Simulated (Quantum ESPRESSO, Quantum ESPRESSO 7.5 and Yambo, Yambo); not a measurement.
**Excitons of BiOCl (P4/nmm): kernels and approximations**

Aim: the absorption spectrum of BiOCl (P4/nmm) with electron-hole interaction, and what each part of the kernel does.

Calculated with Quantum ESPRESSO 7.5 and Yambo 5.3.0; PBEsol and many-body steps on it, plane waves.

This is a report of a sequence of runs, with most program output left out.

### Step 1. The starting structure

It takes space group P4/nmm (No. 129, tetragonal). Conventional cell: a = 3.886 Å, b = 3.886 Å, c = 7.349 Å, α = 90.00°, β = 90.00°, γ = 90.00°. Nearest to Bi lie 4 O at 2.31 Å and 4 Cl at 3.06 Å. Cl has 4 Bi at 3.06 Å nearest. Nearest to O lie 4 Bi at 2.31 Å. Farther neighbours and most contacts between anions are not listed.

The cell and positions come from the Crystallography Open Database and are kept as given unless a step says otherwise.

### Step 2. Empty states on the mesh, 4×4×2 mesh, 224 bands

This step: Quantum ESPRESSO 7.5; DFT, PBEsol with spin-orbit coupling, plane waves, norm-conserving pseudopotentials.

The sums over transitions need many empty states on a uniform mesh; this step solves for them.

The input, pw.in:

```
&control
  calculation = 'nscf'
  prefix = 'x'
  outdir = 'o'
  pseudo_dir = 'pseudo'
/
&system
  ibrav = 0
  nat = 6
  ntyp = 3
  ecutwfc = 76.0
  nbnd = 224
  force_symmorphic = .true.
  noncolin = .true.
  lspinorb = .true.
/
&electrons
  conv_thr = 1e-9
  electron_maxstep = 80
  diago_full_acc = .true.
  diago_thr_init = 5e-6
/
ATOMIC_SPECIES
  Bi 208.98 Bi.upf
  Cl 35.45 Cl.upf
  O 15.999 O.upf
CELL_PARAMETERS angstrom
  3.8855100000 0.0000000000 0.0000000000
  0.0000000000 3.8855100000 0.0000000000
  0.0000000000 0.0000000000 7.3489000000
ATOMIC_POSITIONS crystal
  Bi 0.5000000000 0.0000000000 0.3290400000
  Bi 0.0000000000 0.5000000000 0.6709600000
  Cl 0.0000000000 0.5000000000 0.1472000000
  Cl 0.5000000000 0.0000000000 0.8528000000
  O 0.0000000000 0.0000000000 0.5000000000
  O 0.5000000000 0.5000000000 0.5000000000
K_POINTS automatic
  4 4 2 0 0 0
```

Started as:

```sh
$ OMP_NUM_THREADS=1 mpirun -n 16 pw.x -nk 4 -in pw.in > pw.out
```

Run time: 81 s. Hardware: 16 MPI ranks of Arm Neoverse V1, shared host; peak memory 2.3 GiB; 19 min of CPU time.

This step gave:

```
gap                                                           : 2.333 eV
k of the valence top                                          : 0, -0.5, -0.5
k of the conduction bottom                                    : 0, 0, -0.5
least direct gap                                              : 2.609 eV
k points computed                                             : 12
lowest point of the top converged band, above the valence top : 37.41 eV
```

On this mesh the gap is 2.333 eV.

The density comes from a self-consistent run that is not shown, made with spin-orbit coupling and fully relativistic files.

### Step 3. Conversion and set-up

This step: Yambo 5.3.0; conversion and set-up on PBEsol with spin-orbit coupling, plane waves, norm-conserving pseudopotentials.

The states are converted to the many-body program's format and the q mesh is built.

Started as:

```sh
$ (cd o/x.save; p2y > p2y.log; mv SAVE ../..); yambo > setup.log
```

### Step 4. Screening and self-energy, 4×4×2 mesh, 224 bands, screening to 88.4 eV

Now the one-shot GW correction: screening in the RPA, then the self-energy of the levels asked for.

This step: G0W0 on PBEsol with spin-orbit coupling, plane waves, norm-conserving pseudopotentials.

The input, gw1.in:

```
HF_and_locXC
gw0
dyson
ppa
em1d
rim_cut
RandQpts= 1000000
RandGvec= 1 RL
EXXRLvcs= 76 Ry
VXCRLvcs= 304 Ry
Chimod= "HARTREE"
% BndsRnXp
 1 | 224 |
%
NGsBlkXp= 6.5 Ry
% LongDrXp
 1 | 1 | 1 |
%
% GbndRnge
 1 | 224 |
%
DysSolver= "n"
ExtendOut
PPAPntXp= 27.21138 eV
% QPkrange
 6 | 6 | 69 | 76 |
 2 | 2 | 69 | 76 |
 1 | 1 | 69 | 76 |
%
```

Started as:

```sh
$ OMP_NUM_THREADS=1 mpirun -n 16 yambo -F gw1.in -J gw1 -C gw1 > gw1.log
```

This step gave:

* G0W0 gap on the points computed: 3.389 eV
* starting gap on the mesh: 2.333 eV
* k of the valence top: 0, -0.5, -0.5
* k of the conduction bottom: 0, 0, -0.5
* least direct G0W0 gap on the computed points: 3.492 eV

The gap on the mesh goes from 2.33 eV to 3.39 eV, a correction of +1.06 eV.

The gap opens by 1.055 eV; the next steps shift the empty bands rigidly by 0.882 eV, the correction at the start's least direct gap.

### Step 5. Excitons

Optical absorption needs the electron-hole interaction, solved here in a basis of vertical transitions on the mesh.

This step: Bethe-Salpeter equation on PBEsol with a scissors shift with spin-orbit coupling, plane waves, norm-conserving pseudopotentials.

The input, bse3.in:

```
optics
bss
bse
em1s
dipoles
rim_cut
RandQpts= 1000000
RandGvec= 1 RL
Chimod= "HARTREE"
BSKmod= "SEX"
BSEmod= "resonant"
BSSmod= "d"
BSENGexx= 30 Ry
BSENGBlk= 6 Ry
% BSEQptR
 1 | 1 |
%
% BSEBands
 61 | 84 |
%
% BEnRange
 0 | 8 | eV
%
% BDmRange
 0.1 | 0.1 | eV
%
BEnSteps= 161
% BLongDir
 1 | 0 | 0 |
%
% BndsRnXs
 1 | 142 |
%
NGsBlkXs= 6 Ry
% LongDrXs
 1 | 1 | 1 |
%
% KfnQP_E
 0.882 | 1.0 | 1.0 |
%
WRbsWF
```

Started as:

```sh
$ OMP_NUM_THREADS=1 mpirun -n 16 yambo -F bse3.in -J bse3 -C bse3 > bse3.log
```

Numbers from this step:

```yaml
transitions_in_the_window: 4608
direct_gap_of_the_transition_levels: 3.491 eV
lowest_state: 3.132 eV
first_strong_exciton_over_a_fiftieth_of_the_strongest_listed: 3.187 eV
binding_of_the_lowest_state_below_the_direct_gap: 0.3596 eV
coulomb_term_of_one_mesh_cell: 0.4051 eV
```

The binding is 0.89 times the screened Coulomb term of one mesh cell (0.41 eV), so it is not shown settled.

The lowest state lies at 3.132 eV, 0.360 eV under the direct gap.

Lines within 3 meV are set at the lowest of them, and the highest group, which the list may cut short, is left out. Lines of the exciton spectrum (strongest = 100):

```
position (eV)  lines merged  strength, relative
        3.132             3                 0.1
        3.150             1                 0.0
        3.183             1                 0.0
        3.187             2                  69
        3.223             1                 0.0
        3.249             3                 100
        3.262             1                 0.0
        3.290             1                 0.0
        3.299             2                 0.7
        3.330             1                 0.0
        3.507             4                 1.0
        3.563             1                 0.0
        3.587             1                 0.1
```

The ε₂ has structure finer than the step of the table below, so its rows give means over 0.2 eV, whole bins alone (the curve runs from 0 to 8 eV). Peaks (eV: height): BSE 3.65: 18.3, 4.15: 14.9, 4.75: 11.2, 5.70: 12.8, 6.60: 8.27; no electron-hole interaction 4.00: 7.81, 4.60: 17.0, 5.20: 10.7, 6.30: 9.01, 7.25: 10.3.

Field along x; broadening 0.1 eV; transition window only. Limits: finite bands, cutoff and mesh; coarse k mesh; exciton not shown settled in the k mesh. The ε₂ by photon energy; means over each step:

```
photon energy (eV)     BSE  no electron-hole interaction
               0.2  0.0593                        0.0422
               0.4  0.0654                        0.0458
               0.6  0.0726                        0.0499
               0.8  0.0811                        0.0546
               1.0  0.0913                        0.0601
               1.2   0.104                        0.0665
               1.4   0.119                        0.0741
               1.6   0.138                        0.0831
               1.8   0.163                        0.0940
               2.0   0.196                         0.107
               2.2   0.242                         0.124
               2.4   0.308                         0.146
               2.6   0.413                         0.175
               2.8   0.599                         0.215
               3.0    1.05                         0.275
               3.2    2.34                         0.373
               3.4    4.76                         0.586
               3.6    15.3                          1.11
               3.8    11.6                          2.19
               4.0    12.5                          6.58
               4.2    14.1                          5.14
               4.4    10.8                          8.87
               4.6    8.45                          15.8
               4.8    9.95                          10.9
               5.0    7.46                          8.71
               5.2    5.51                          9.97
               5.4    5.03                          8.74
               5.6    8.21                          9.52
               5.8    10.5                          7.22
               6.0    6.81                          5.42
               6.2    5.74                          7.46
               6.4    7.14                          7.48
               6.6    8.01                          5.42
               6.8    7.19                          5.68
               7.0    5.86                          6.87
               7.2    4.44                          9.54
               7.4    3.23                          9.36
               7.6    2.42                          8.70
               7.8    1.99                          6.83
```

### Step 6. Field along z

bse4.in, as its differences from bse3.in of step 5:

```diff
@@ -11,3 +11,3 @@
 BSEmod= "resonant"
-BSSmod= "d"
+BSSmod= "h"
 BSENGexx= 30 Ry
@@ -28,3 +28,3 @@
 % BLongDir
- 1 | 0 | 0 |
+ 0 | 0 | 1 |
 %
@@ -40,2 +40,2 @@
 %
-WRbsWF
+BSHayTrs= -0.02
```

Started as:

```sh
$ OMP_NUM_THREADS=1 mpirun -n 16 yambo -F bse4.in -J bse4,bse3_W -C bse4 > bse4.log
```

This step gave:

```yaml
transitions_in_the_window: 4608
direct_gap_of_the_transition_levels: 3.491 eV
```

The ε₂ has structure finer than the step of the table below, so its rows give means over 0.25 eV, whole bins alone (the curve runs from 0 to 8 eV). Peaks (eV: height): BSE 3.250: 6.27, 4.200: 8.92, 4.800: 6.02, 6.100: 7.38, 6.650: 7.40; no electron-hole interaction 3.600: 4.56, 4.550: 9.17, 5.400: 9.77, 6.600: 6.65, 7.200: 8.08.

Field along z; broadening 0.1 eV; transition window only. Limits: finite bands, cutoff and mesh; coarse k mesh; exciton not shown settled in the k mesh. Table of ε₂ by photon energy; means over each step:

```
photon energy (eV)     BSE  no electron-hole interaction
              0.25  0.0363                        0.0312
              0.50  0.0410                        0.0347
              0.75  0.0467                        0.0388
              1.00  0.0538                        0.0439
              1.25  0.0629                        0.0500
              1.50  0.0751                        0.0578
              1.75  0.0919                        0.0678
              2.00   0.117                        0.0811
              2.25   0.156                        0.0997
              2.50   0.231                         0.128
              2.75   0.416                         0.174
              3.00    1.34                         0.271
              3.25    4.63                         0.590
              3.50    1.99                          2.75
              3.75    2.47                          2.19
              4.00    5.99                          1.77
              4.25    7.81                          3.53
              4.50    5.13                          7.81
              4.75    5.57                          6.82
              5.00    5.44                          5.99
              5.25    3.70                          7.48
              5.50    3.33                          7.68
              5.75    4.53                          5.70
              6.00    5.62                          4.24
              6.25    5.66                          3.42
              6.50    5.73                          5.32
              6.75    6.59                          5.10
              7.00    5.16                          5.47
              7.25    3.57                          7.36
              7.50    3.62                          5.79
              7.75    2.79                          5.14
```

### Step 7. Beyond Tamm-Dancoff

The input, bse5.in:

```
optics
bss
bse
em1s
dipoles
rim_cut
RandQpts= 1000000
RandGvec= 1 RL
Chimod= "HARTREE"
BSKmod= "SEX"
BSEmod= "coupling"
BSSmod= "d"
BSENGexx= 30 Ry
BSENGBlk= 6 Ry
% BSEQptR
 1 | 1 |
%
% BSEBands
 61 | 76 |
%
% BEnRange
 0 | 7 | eV
%
% BDmRange
 0.1 | 0.1 | eV
%
BEnSteps= 141
% BLongDir
 1 | 0 | 0 |
%
% BndsRnXs
 1 | 142 |
%
NGsBlkXs= 6 Ry
% LongDrXs
 1 | 1 | 1 |
%
% KfnQP_E
 0.882 | 1.0 | 1.0 |
%
WRbsWF
```

Started as:

```sh
$ OMP_NUM_THREADS=1 mpirun -n 16 yambo -F bse5.in -J bse5,bse3_W -C bse5 > bse5.log
```

This step gave:

| Quantity | Value |
| --- | --- |
| transitions in the window | 1536 |
| direct gap of the transition levels | 3.491 eV |
| lowest state | 3.134 eV |
| first strong exciton (over a fiftieth of the strongest listed) | 3.189 eV |
| binding of the lowest state below the direct gap | 0.3577 eV |
| Coulomb term of one mesh cell | 0.4051 eV |

The binding is 0.88 times the screened Coulomb term of one mesh cell (0.41 eV), so it is not shown settled.

The lowest state lies at 3.134 eV, 0.358 eV under the direct gap.

The ε₂ has structure finer than the step of the table below, so its rows give means over 0.2 eV, whole bins alone (the curve runs from 0 to 7 eV). Peaks (eV: height): BSE 3.65: 16.9, 4.15: 13.5, 4.75: 9.57; no electron-hole interaction 4.00: 7.75, 4.60: 16.9, 5.20: 10.5.

Field along x; broadening 0.1 eV; transition window only. Limits: finite bands, cutoff and mesh; coarse k mesh; exciton not shown settled in the k mesh. Table of ε₂ by photon energy; means over each step:

```
photon energy (eV)      BSE  no electron-hole interaction
               0.2  0.00761                       0.00482
               0.4   0.0155                       0.00974
               0.6   0.0238                        0.0149
               0.8   0.0329                        0.0204
               1.0   0.0432                        0.0264
               1.2   0.0552                        0.0331
               1.4   0.0695                        0.0407
               1.6   0.0870                        0.0495
               1.8    0.109                        0.0600
               2.0    0.139                        0.0728
               2.2    0.180                        0.0888
               2.4    0.239                         0.109
               2.6    0.333                         0.137
               2.8    0.503                         0.175
               3.0    0.921                         0.232
               3.2     2.15                         0.328
               3.4     4.21                         0.537
               3.6     13.9                          1.06
               3.8     11.0                          2.13
               4.0     11.8                          6.51
               4.2     12.7                          5.07
               4.4     9.52                          8.79
               4.6     7.29                          15.7
               4.8     8.43                          10.8
               5.0     5.73                          8.56
               5.2     3.93                          9.78
               5.4     2.71                          8.48
               5.6     1.61                          9.13
               5.8    0.949                          6.52
               6.0    0.641                          3.36
               6.2    0.383                          2.04
               6.4    0.233                          1.35
               6.6    0.162                         0.729
               6.8    0.122                         0.364
```

### Step 8. Finite momentum (q 2)

The input, bse6.in:

```
optics
bss
bse
em1s
dipoles
rim_cut
RandQpts= 1000000
RandGvec= 1 RL
Chimod= "HARTREE"
BSKmod= "SEX"
BSEmod= "resonant"
BSSmod= "d"
BSENGexx= 30 Ry
BSENGBlk= 6 Ry
% BSEQptR
 2 | 2 |
%
% BSEBands
 57 | 76 |
%
% BEnRange
 0 | 6 | eV
%
% BDmRange
 0.1 | 0.1 | eV
%
BEnSteps= 121
% BLongDir
 1 | 0 | 0 |
%
% BndsRnXs
 1 | 142 |
%
NGsBlkXs= 6 Ry
% LongDrXs
 1 | 1 | 1 |
%
% KfnQP_E
 0.882 | 1.0 | 1.0 |
%
WRbsWF
```

Started as:

```sh
$ OMP_NUM_THREADS=1 mpirun -n 16 yambo -F bse6.in -J bse6,bse3_W -C bse6 > bse6.log
```

This step gave:

```yaml
transitions_in_the_window: 2048
lowest_state: 3.462 eV
first_strong_exciton_over_a_fiftieth_of_the_strongest_listed: 3.558 eV
```

The lowest state lies at 3.462 eV.

### Step 9. Finite momentum (q 3)

bse7.in, as its differences from bse6.in of step 8:

```diff
@@ -15,3 +15,3 @@
 % BSEQptR
- 2 | 2 |
+ 3 | 3 |
 %
```

Started as:

```sh
$ OMP_NUM_THREADS=1 mpirun -n 16 yambo -F bse7.in -J bse7,bse3_W -C bse7 > bse7.log
```

Numbers from this step:

- transitions in the window: 2048
- lowest state: 2.922 eV
- first strong exciton (over a fiftieth of the strongest listed): 2.927 eV

The lowest state lies at 2.922 eV.

Longitudinal response along q; broadening 0.1 eV; transition window only; momentum transfer q number 3. Limits: finite bands, cutoff and mesh; coarse k mesh; exciton not shown settled in the k mesh. ε₂ against photon energy; read off at these points:

```
photon energy (eV)     BSE  no electron-hole interaction
              0.00  0.0215                        0.0178
              0.20  0.0235                        0.0193
              0.40  0.0259                        0.0210
              0.60  0.0286                        0.0230
              0.80  0.0318                        0.0252
              1.00  0.0356                        0.0277
              1.20  0.0402                        0.0307
              1.40  0.0458                        0.0343
              1.60  0.0527                        0.0385
              1.80  0.0615                        0.0436
              2.00  0.0730                        0.0498
              2.20  0.0887                        0.0576
              2.40   0.111                        0.0676
              2.60   0.149                        0.0807
              2.80   0.243                        0.0991
              3.00   0.383                         0.127
              3.20   0.541                         0.184
              3.40    1.45                         0.318
              3.60    2.44                         0.446
              3.80    4.41                         0.878
              4.00    4.48                          1.12
              4.20    4.63                          3.28
              4.40    4.72                          4.36
              4.60    5.26                          4.84
              4.75    7.85                          4.91
              4.80    7.56                          4.94
              5.00    6.83                          6.09
              5.20    7.48                          7.25
              5.40    7.07                          8.27
              5.60    4.17                          8.01
              5.75    2.58                          8.55
              5.80    2.26                          8.17
              6.00    1.48                          5.34
```

### Step 10. RPA with local fields (no direct term)

The input, bse8.in:

```
optics
bss
bse
em1s
dipoles
rim_cut
RandQpts= 1000000
RandGvec= 1 RL
Chimod= "HARTREE"
BSKmod= "HARTREE"
BSEmod= "resonant"
BSSmod= "h"
BSENGexx= 30 Ry
BSENGBlk= 6 Ry
% BSEQptR
 1 | 1 |
%
% BSEBands
 61 | 84 |
%
% BEnRange
 0 | 8 | eV
%
% BDmRange
 0.1 | 0.1 | eV
%
BEnSteps= 161
% BLongDir
 1 | 0 | 0 |
%
% BndsRnXs
 1 | 142 |
%
NGsBlkXs= 6 Ry
% LongDrXs
 1 | 1 | 1 |
%
% KfnQP_E
 0.882 | 1.0 | 1.0 |
%
BSHayTrs= -0.02
```

Started as:

```sh
$ OMP_NUM_THREADS=1 mpirun -n 16 yambo -F bse8.in -J bse8,bse3_W -C bse8 > bse8.log
```

Numbers from this step:

```
transitions in the window           : 4608
direct gap of the transition levels : 3.491 eV
```

### Step 11. Negative scissors

The input, bse9.in:

```
optics
bss
bse
em1s
dipoles
rim_cut
RandQpts= 1000000
RandGvec= 1 RL
Chimod= "HARTREE"
BSKmod= "SEX"
BSEmod= "resonant"
BSSmod= "d"
BSENGexx= 30 Ry
BSENGBlk= 6 Ry
% BSEQptR
 1 | 1 |
%
% BSEBands
 65 | 76 |
%
% BEnRange
 0 | 6 | eV
%
% BDmRange
 0.1 | 0.1 | eV
%
BEnSteps= 121
% BLongDir
 1 | 0 | 0 |
%
% BndsRnXs
 1 | 142 |
%
NGsBlkXs= 6 Ry
% LongDrXs
 1 | 1 | 1 |
%
% KfnQP_E
 -3.0 | 1.0 | 1.0 |
%
WRbsWF
```

Started as:

```sh
$ OMP_NUM_THREADS=1 mpirun -n 16 yambo -F bse9.in -J bse9,bse3_W -C bse9 > bse9.log
```

The run ended normally, though the input holds a fault or crude settings.

The fault put into this input: negative scissors.

### Step 12. Empty states on the mesh, 6×6×4 mesh, 110 bands

This step: Quantum ESPRESSO 7.5; DFT, PBEsol with spin-orbit coupling, plane waves, norm-conserving pseudopotentials.

pw.in: that of step 2 with these lines changed.

```diff
@@ -11,3 +11,3 @@
   ecutwfc = 76.0
-  nbnd = 224
+  nbnd = 110
   force_symmorphic = .true.
@@ -38,2 +38,2 @@
 K_POINTS automatic
-  4 4 2 0 0 0
+  6 6 4 0 0 0
```

Started as:

```sh
$ OMP_NUM_THREADS=1 mpirun -n 16 pw.x -nk 4 -in pw.in > pw.out
```

Wall time 64 s (16 MPI ranks); peak memory 1.5 GiB.

This step gave:

```yaml
gap: 2.297 eV
k_of_the_valence_top: 0, 0.3333, -0.5
k_of_the_conduction_bottom: 0, 0, -0.5
least_direct_gap: 2.609 eV
k_points_computed: 30
lowest_point_of_the_top_converged_band_above_the_valence_top: 14.72 eV
```

On this mesh the gap is 2.297 eV.

(Part 1 of 2 ends here.)

[Paths, hosts, dates, memory and timing lines, banners, echoed tables and standing remarks are left out of the program output.]

[Logs are printed without paths, hosts, clocks, repeated set-up lines and the standing remarks that a program may print on its own settings, such as how far it seeks lower states.]

[Runs of the session that timed out or met a known fault of the program may be left out.]

[Hosts, paths, dates, database ids (printed as entryN), source tags and the programs' standing remarks are cut or masked in the printed files.]
